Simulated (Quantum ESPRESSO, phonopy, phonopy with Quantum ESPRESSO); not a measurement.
# Grüneisen parameters and expansion of CaS (Fm-3m), part 2 of 2

Which modes of CaS drive its thermal expansion?

Measurements to reproduce:
- heat capacity C_P per formula unit 47.4 J/mol/K near room temperature (given in “High-Throughput Prediction of Finite-Temperature Properties using the Quasi-Harmonic Approximation”, 2016, arXiv:1603.06924)

Quantum ESPRESSO 7.5; DFT LDA, scalar-relativistic, plane waves, GBRV ultrasoft pseudopotentials.

So far. Step 16 (Phonons, V/V0 0.985): The time given is that of the 2 pw.x runs on displaced cells behind this step. Step 17 (Self-consistent run, V/V0 1.03): The run ends at a pressure of -1.88 GPa.

The database entry behind the starting cell differs from later determinations by our own check (0.1 to 0.3 % short, probably kX units), so it need not match the best structure at ambient conditions.

## (18) Born charges and dielectric tensor

The input, ph.in:

```
phonons
&inputph
   prefix = 'x'
   outdir = './tmp'
   fildyn = 'x.dyn'
   tr2_ph = 1.0d-18
   epsil = .true.
/
0.000000000 0.000000000 0.000000000
```

The input, scf.in:

```
&control
   calculation = 'scf'
   prefix = 'x'
   outdir = './tmp'
   pseudo_dir = './pseudo'
   tprnfor = .true.
   tstress = .true.
/
&system
   ibrav = 0
   nat = 2
   ntyp = 2
   ecutwfc = 40.0
   ecutrho = 240.0
   occupations = 'fixed'
   nbnd = 10
/
&electrons
   conv_thr = 1.0d-12
   mixing_beta = 0.7
   electron_maxstep = 100
/
ATOMIC_SPECIES
 Ca     40.0780  Ca.upf
 S      32.0600  S.upf
CELL_PARAMETERS angstrom
     0.000000000    2.809123466    2.809123466
     2.809123466    0.000000000    2.809123466
     2.809123466    2.809123466    0.000000000
ATOMIC_POSITIONS crystal
 Ca     0.000000000   0.000000000   0.000000000
 S      0.500000000   0.500000000   0.500000000
K_POINTS automatic
 8 8 8 0 0 0
```

Launch:

```console
$ OMP_NUM_THREADS=1 mpirun -n 4 ph.x -nk 4 -in ph.in > ph.out
```

It took 52 s on 4 MPI ranks of Arm Neoverse V1, shared host; 3.5 min of CPU time.

ε∞:

```
5.33 0.00 0.00
0.00 5.33 0.00
0.00 0.00 5.33
```

The Born charges sum to zero within 0.0032 e; the rest is removed before use. Acoustic frequencies in this log differ from zero by the error of the sum rule, which ph.x does not impose.

## (19) A displaced supercell

System of this step: CaS. It takes space group Imm2 (No. 44, orthorhombic). The conventional cell has a = 7.945 Å, b = 11.236 Å, c = 7.945 Å, α = 90.00°, β = 90.00°, γ = 90.00°. Nearest to Ca lie 6 S at 2.80 to 2.82 Å. Ca has 6 S at 2.81 Å nearest. Nearest to Ca lie 6 S at 2.81 Å. Nearest to S lie 6 Ca at 2.81 Å. Farther neighbours and most contacts between anions are not listed.

The input, disp-00001.in:

```
&control
   calculation = 'scf'
   prefix = 'x'
   outdir = './tmp'
   pseudo_dir = './pseudo'
   tprnfor = .true.
   disk_io = 'none'
/
&system
   ibrav = 0
   nat = 16
   ntyp = 2
   ecutwfc = 40.0
   ecutrho = 240.0
   occupations = 'fixed'
   nbnd = 66
/
&electrons
   conv_thr = 1.0d-11
   mixing_beta = 0.7
   electron_maxstep = 100
/
ATOMIC_SPECIES
 Ca     40.0780  Ca.upf
 S      32.0600  S.upf
CELL_PARAMETERS angstrom
     0.000000000    5.618246932    5.618246932
     5.618246932    0.000000000    5.618246932
     5.618246932    5.618246932    0.000000000
ATOMIC_POSITIONS crystal
 Ca     0.002517179   0.000000000   0.000000000
 Ca     0.500000000   0.000000000   0.000000000
 Ca     0.000000000   0.500000000   0.000000000
 Ca     0.500000000   0.500000000   0.000000000
 Ca     0.000000000   0.000000000   0.500000000
 Ca     0.500000000   0.000000000   0.500000000
 Ca     0.000000000   0.500000000   0.500000000
 Ca     0.500000000   0.500000000   0.500000000
 S      0.250000000   0.250000000   0.250000000
 S      0.750000000   0.250000000   0.250000000
 S      0.250000000   0.750000000   0.250000000
 S      0.750000000   0.750000000   0.250000000
 S      0.250000000   0.250000000   0.750000000
 S      0.750000000   0.250000000   0.750000000
 S      0.250000000   0.750000000   0.750000000
 S      0.750000000   0.750000000   0.750000000
K_POINTS automatic
 3 3 3 0 0 0
```

Launch:

```console
$ OMP_NUM_THREADS=1 mpirun -n 2 pw.x -nk 2 -in disp-00001.in > disp-00001.out
```

Run time: 2.5 min. Hardware: 2 MPI ranks; 5.1 min of CPU time.

## (20) Lattice dynamics at this volume, V/V0 1.03

This step: DFT LDA, scalar-relativistic, plane waves, GBRV ultrasoft pseudopotentials (phonopy with Quantum ESPRESSO 4.10.0 / 7.5).

Elapsed: 2.6 min, on 4 threads; 10 min of CPU time.

No mode is imaginary beyond numerical noise along the path. The highest zone-centre mode (no LO–TO term) moved by -6.2 % for a volume change of +3.0 %.

The time given is that of the 2 pw.x runs on displaced cells behind this step.

## (21) Ground state at this cell, V/V0 0.97

This step: DFT LDA, scalar-relativistic, plane waves, GBRV ultrasoft pseudopotentials (Quantum ESPRESSO 7.5).

System of this step: CaS. It takes space group Fm-3m (No. 225, cubic). The conventional cell has a = 5.507 Å, b = 5.507 Å, c = 5.507 Å, α = 90.00°, β = 90.00°, γ = 90.00°. Nearest to Ca lie 6 S at 2.75 Å. Nearest to S lie 6 Ca at 2.75 Å. Farther neighbours and most contacts between anions are not listed.

Changes to scf.in since step 18:

```diff
@@ -26,5 +26,5 @@
 CELL_PARAMETERS angstrom
-     0.000000000    2.809123466    2.809123466
-     2.809123466    0.000000000    2.809123466
-     2.809123466    2.809123466    0.000000000
+     0.000000000    2.753482564    2.753482564
+     2.753482564    0.000000000    2.753482564
+     2.753482564    2.753482564    0.000000000
 ATOMIC_POSITIONS crystal
```

Launch:

```console
$ OMP_NUM_THREADS=1 mpirun -n 4 pw.x -nk 4 -in scf.in > scf.out
```

Wall time 4.4 s (4 MPI ranks).

The run ends at a pressure of 2.20 GPa.

## (22) Born charges and dielectric tensor

ph.in is that of step 18.

scf.in is that of step 21.

Launch:

```console
$ OMP_NUM_THREADS=1 mpirun -n 4 ph.x -nk 4 -in ph.in > ph.out
```

Run time: 56 s. Hardware: 4 MPI ranks; 3.7 min of CPU time.

ε∞:

```
5.53 0.00 0.00
0.00 5.53 0.00
0.00 0.00 5.53
```

The Born charges sum to zero within 0.0043 e; the rest is removed before use. Acoustic frequencies in this log differ from zero by the error of the sum rule, which ph.x does not impose.

## (23) A displaced supercell

System of this step: CaS. It takes space group Imm2 (No. 44, orthorhombic). Conventional cell: a = 7.788 Å, b = 11.014 Å, c = 7.788 Å, α = 90.00°, β = 90.00°, γ = 90.00°. Ca has 6 S at 2.74 to 2.77 Å nearest. Nearest to Ca lie 6 S at 2.75 Å. Ca has 6 S at 2.75 Å nearest. S has 6 Ca at 2.75 Å nearest. Farther neighbours and most contacts between anions are not listed.

Changes to disp-00001.in since step 19:

```diff
@@ -26,7 +26,7 @@
 CELL_PARAMETERS angstrom
-     0.000000000    5.618246932    5.618246932
-     5.618246932    0.000000000    5.618246932
-     5.618246932    5.618246932    0.000000000
+     0.000000000    5.506965129    5.506965129
+     5.506965129    0.000000000    5.506965129
+     5.506965129    5.506965129    0.000000000
 ATOMIC_POSITIONS crystal
- Ca     0.002517179   0.000000000   0.000000000
+ Ca     0.002568045   0.000000000   0.000000000
  Ca     0.500000000   0.000000000   0.000000000
```

Launch:

```console
$ OMP_NUM_THREADS=1 mpirun -n 2 pw.x -nk 2 -in disp-00001.in > disp-00001.out
```

The job ended after 2.5 min (2 MPI ranks).

## (24) Lattice dynamics at this volume, V/V0 0.97

This step: DFT LDA, scalar-relativistic, plane waves, GBRV ultrasoft pseudopotentials (phonopy with Quantum ESPRESSO 4.10.0 / 7.5).

The job ended after 2.5 min (4 threads; 10 min of CPU time).

Phonopy, LO-TO term from ph.x's tensors. Phonon branches along the path, in cm⁻¹:

```csv
point,branch 1,branch 2,branch 3,branch 4,branch 5,branch 6
Γ,0,0,0,258,258,364
halfway,100,100,206,267,267,296
X,122,122,186,267,267,285
halfway,128,144,183,263,268,285
U,143,174,192,252,268,284
jump to K,143,174,192,252,268,284
halfway,116,152,198,225,273,323
Γ,0,0,0,258,258,364
halfway,120,120,169,246,246,347
L,184,184,221,221,281,294
halfway,166,171,231,234,274,279
W,161,161,208,227,281,281
halfway,136,158,180,256,272,285
X,122,122,186,267,267,285
```

No mode is imaginary beyond numerical noise along the path. The highest zone-centre mode (no LO–TO term) moved by +6.4 % for a volume change of -3.0 %.

The time given is that of the 2 pw.x runs on displaced cells behind this step.

## (25) Self-consistent run, V/V0 1.05

This step: DFT LDA, scalar-relativistic, plane waves, GBRV ultrasoft pseudopotentials (Quantum ESPRESSO 7.5).

System of this step: CaS. It takes space group Fm-3m (No. 225, cubic). Conventional cell: a = 5.654 Å, b = 5.654 Å, c = 5.654 Å, α = 90.00°, β = 90.00°, γ = 90.00°. Ca has 6 S at 2.83 Å nearest. S has 6 Ca at 2.83 Å nearest. Farther neighbours and most contacts between anions are not listed.

Changes to scf.in since step 22:

```diff
@@ -26,5 +26,5 @@
 CELL_PARAMETERS angstrom
-     0.000000000    2.753482564    2.753482564
-     2.753482564    0.000000000    2.753482564
-     2.753482564    2.753482564    0.000000000
+     0.000000000    2.827189065    2.827189065
+     2.827189065    0.000000000    2.827189065
+     2.827189065    2.827189065    0.000000000
 ATOMIC_POSITIONS crystal
```

Launch:

```console
$ OMP_NUM_THREADS=1 mpirun -n 4 pw.x -nk 4 -in scf.in > scf.out
```

Elapsed: 4.1 s, on 4 MPI ranks; 16 s of CPU time.

The run ends at a pressure of -2.98 GPa.

## (26) Zone-centre response

ph.in is that of step 22.

scf.in is that of step 25.

Launch:

```console
$ OMP_NUM_THREADS=1 mpirun -n 4 ph.x -nk 4 -in ph.in > ph.out
```

It took 50 s on 4 MPI ranks; 3.3 min of CPU time.

The Born charges sum to zero within 0.0030 e; the rest is removed before use. Acoustic frequencies in this log differ from zero by the error of the sum rule, which ph.x does not impose.

## (27) Forces on a displaced cell

System of this step: CaS. It takes space group Imm2 (No. 44, orthorhombic). Conventional cell: a = 7.996 Å, b = 11.309 Å, c = 7.996 Å, α = 90.00°, β = 90.00°, γ = 90.00°. Ca has 6 S at 2.81 to 2.84 Å nearest. Ca has 6 S at 2.83 Å nearest. Nearest to Ca lie 6 S at 2.83 Å. Nearest to S lie 6 Ca at 2.83 Å. Farther neighbours and most contacts between anions are not listed.

Changes to disp-00001.in since step 23:

```diff
@@ -26,7 +26,7 @@
 CELL_PARAMETERS angstrom
-     0.000000000    5.506965129    5.506965129
-     5.506965129    0.000000000    5.506965129
-     5.506965129    5.506965129    0.000000000
+     0.000000000    5.654378130    5.654378130
+     5.654378130    0.000000000    5.654378130
+     5.654378130    5.654378130    0.000000000
 ATOMIC_POSITIONS crystal
- Ca     0.002568045   0.000000000   0.000000000
+ Ca     0.002501095   0.000000000   0.000000000
  Ca     0.500000000   0.000000000   0.000000000
```

Launch:

```console
$ OMP_NUM_THREADS=1 mpirun -n 2 pw.x -nk 2 -in disp-00001.in > disp-00001.out
```

Wall time 2.7 min (2 MPI ranks); 5.4 min of CPU time.

## (28) Phonons, V/V0 1.05

This step: DFT LDA, scalar-relativistic, plane waves, GBRV ultrasoft pseudopotentials (phonopy with Quantum ESPRESSO 4.10.0 / 7.5).

Wall time 2.8 min (4 threads); 11 min of CPU time.

Phonopy, LO-TO term from ph.x's tensors. The phonon branches at the labelled points (cm⁻¹):

```csv
point,branch 1,branch 2,branch 3,branch 4,branch 5,branch 6
Γ,0,0,0,218,218,335
halfway,99,99,172,226,226,277
X,122,122,182,223,223,240
halfway,124,140,180,220,226,240
U,131,172,182,212,229,239
jump to K,131,172,182,212,229,239
halfway,115,127,176,192,231,298
Γ,0,0,0,218,218,335
halfway,104,104,155,208,208,319
L,156,156,191,191,257,270
halfway,147,157,203,206,242,244
W,160,160,180,200,236,236
halfway,135,147,177,217,228,239
X,122,122,182,223,223,240
```

No mode is imaginary beyond numerical noise along the path. The highest zone-centre mode (no LO–TO term) moved by -10.2 % for a volume change of +5.0 %.

The time given is that of the 2 pw.x runs on displaced cells behind this step.

## (29) Mode Grüneisen parameters

This step: DFT LDA, scalar-relativistic, plane waves, GBRV ultrasoft pseudopotentials (phonopy 4.10.0).

Numbers from this step:

```
share of modes with a negative Grüneisen parameter : 0
```

Mean Grüneisen, by row:

```csv
T (K),heat-capacity-weighted mean,root mean square
50,1.112,1.294
100,1.336,1.481
200,1.413,1.54
300,1.428,1.551
500,1.435,1.556
800,1.437,1.558
```

Mean mode Grueneisen parameter against wavenumber:

```csv
wavenumber (cm⁻¹),mean mode Grueneisen parameter
6,-
18,-
29,1.03
41,0.558
53,1.09
64,0.792
76,0.928
88,0.949
100,0.892
112,0.79
123,0.557
135,0.814
147,1.03
158,1.27
170,1.29
182,0.758
194,1.04
205,1.59
217,1.65
229,1.84
241,1.89
252,1.94
264,1.91
276,1.34
288,1.14
299,1.1
311,1.06
323,1.05
334,1.06
346,1.06
```

Volume series, by row:

```csv
V/V0,V (Å³/atom),pressure (GPa),E - E0 (meV/atom),gap (eV),zero-point energy (meV/atom),lowest on the path (cm⁻¹),highest at Gamma without the LO-TO term (cm⁻¹)
0.97,20.88,2.204,4.394,1.885,40.45,0,257.9
0.985,21.2,1.061,1.101,1.93,39.55,0,250.1
1,21.52,0.005,0,1.973,38.66,0,242.4
1.015,21.84,-0.974,0.925,2.014,37.79,0,234.9
1.03,22.17,-1.88,3.777,2.052,36.94,0,227.4
1.05,22.6,-2.983,10.3,2.101,35.83,0,217.7
```

Table of optical frequency at Gamma without the LO-TO term, mode 4 by V/V0:

```csv
V/V0,"optical frequency at Gamma without the LO-TO term, mode 4 (cm⁻¹)"
0.9700,258
0.9850,250
1.0000,242
1.0150,235
1.0300,227
1.0500,218
```

Grüneisen at points, by row:

```csv
point,branch,frequency (cm⁻¹),mode Grüneisen parameter
Γ,4,242.4,2.09
Γ,6,352.9,1.07
X,1,121.9,0.01
X,3,184.9,0.22
X,4,250.1,2.2
X,6,267.4,2.16
U,1,138.4,1.05
U,2,173.9,0.15
U,3,188.2,0.69
U,4,236.3,2.14
U,5,252.7,1.95
U,6,266.9,2.16
K,1,138.4,1.05
K,2,173.9,0.15
K,3,188.2,0.69
K,4,236.3,2.14
K,5,252.7,1.95
K,6,266.9,2.16
L,1,173.4,2.06
L,3,209.3,1.79
L,5,271.8,1.13
L,6,284.8,1.07
W,1,161,0.12
W,3,196.9,1.75
W,4,216.6,1.57
W,5,263.2,2.16
```

## (30) Free-energy fit

This step gave:

| Property | Result |
| --- | --- |
| volume expansion coefficient at 300 K | 39.84 1e-6/K |
| isothermal bulk modulus at 300 K | 63.91 GPa |
| C_P at 300 K | 23.36 J/mol-atom/K |
| Grüneisen parameter at 300 K | 1.459 |

Table of energy (each curve on its own zero) by volume; values in meV/atom:

```csv
volume (Å³/atom),static,F at 0 K,F at 300 K,F at 900 K
20.876,4.39,6.65,9.08,17.4
21.199,1.1,2.45,3.96,9.04
21.522,0,0.46,1.03,2.88
21.845,0.92,0.51,0.12,-1.29
22.167,3.78,2.51,1.13,-3.57
22.598,10.3,7.92,5.19,-3.92
```

Phonopy-qha, vinet fit of F(V) at each temperature; no electronic free energy. Qha vinet, by row:

```csv
T (K),fitted volume (Å³/atom),alpha_V (1e-6/K),B_T (GPa),C_P (J/mol-atom/K),Grueneisen
100,21.69,19.92,66.07,12.77,1.337
150,21.71,29.7,65.58,18.2,1.407
200,21.75,34.9,65.04,20.94,1.435
250,21.79,37.9,64.48,22.44,1.449
300,21.83,39.84,63.91,23.36,1.459
350,21.88,41.24,63.33,23.97,1.467
400,21.92,42.32,62.76,24.41,1.473
450,21.97,43.22,62.18,24.74,1.479
500,22.02,44.02,61.59,25.01,1.485
550,22.07,44.74,61.01,25.24,1.49
600,22.12,45.41,60.42,25.44,1.495
650,22.17,46.06,59.84,25.62,1.501
700,22.22,46.69,59.25,25.79,1.506
750,22.27,47.31,58.66,25.95,1.511
800,22.32,47.92,58.07,26.1,1.517
```

Volume expansion coefficient, phonopy-qha, Vinet against temperature:

```csv
temperature (K),"volume expansion coefficient, phonopy-qha, Vinet (1e-6/K)"
75,12.7
100,19.9
125,25.6
150,29.7
175,32.7
200,34.9
225,36.6
250,37.9
275,39.0
300,39.8
325,40.6
350,41.2
375,41.8
400,42.3
425,42.8
475,43.6
500,44.0
525,44.4
550,44.7
575,45.1
600,45.4
625,45.7
650,46.1
675,46.4
700,46.7
725,47
750,47.3
775,47.6
800,47.9
825,48.2
```

The fit gives a volume expansion of 39.8 × 10⁻⁶/K at 300 K.

## (31) Outcome

| Item | Value |
| --- | --- |
| volume expansion coefficient at 300 K | 39.84 1e-6/K |
| isothermal bulk modulus at 300 K | 63.91 GPa |
| C_P at 300 K | 23.36 J/mol-atom/K |
| Grüneisen parameter at 300 K | 1.459 |
| mean mode Grüneisen parameter at 300 K | 1.43 |

**Reading.** Near room temperature CaS expands by 39.8 × 10⁻⁶/K in volume by LDA, with C_P = 23.4 J/(mol K) per mole of atoms and B_T = 63.9 GPa. The q-mesh is coarse, and the expansion can converge slowly with it. The table stops at 825 K because beyond it the fitted volume comes within 1 % of the largest computed cell, where the fit loses its support. C_P at room temperature is 94 % of the classical 3R an atom. A measured heat capacity per formula unit near room temperature is 47.4 J/mol/K (arXiv:1603.06924); the calculated 46.7 J/mol/K differs by -1 %. The heat-capacity-weighted Grüneisen parameter goes from 1.11 at 50 K to 1.44 at 800 K. Weighting γ by the density of states and each mode's heat capacity at 300 K, modes below 120 cm⁻¹ give about 4 % of the sum of γC that drives the expansion, those up to 240 cm⁻¹ 53 % and the rest 43 %. Among the labelled points γ is largest for branch 4 at X (250 cm⁻¹, 2.2) and smallest for branch 1 at X (122 cm⁻¹, 0.01). The supercell is small: only its own wavevectors are exact, and branches between them are interpolated and can be misplaced.

[Logs are printed without paths, hosts, clocks, repeated set-up lines and the standing remarks that a program may print on its own settings, such as how far it seeks lower states.]

[Hosts, paths, dates, database ids (printed as entryN), source tags and the programs' standing remarks are cut or masked in the printed files.]

[A step with changed settings may run another functional than the one named; its input shows which.]

[Of the runs on displaced cells, only some may be shown.]
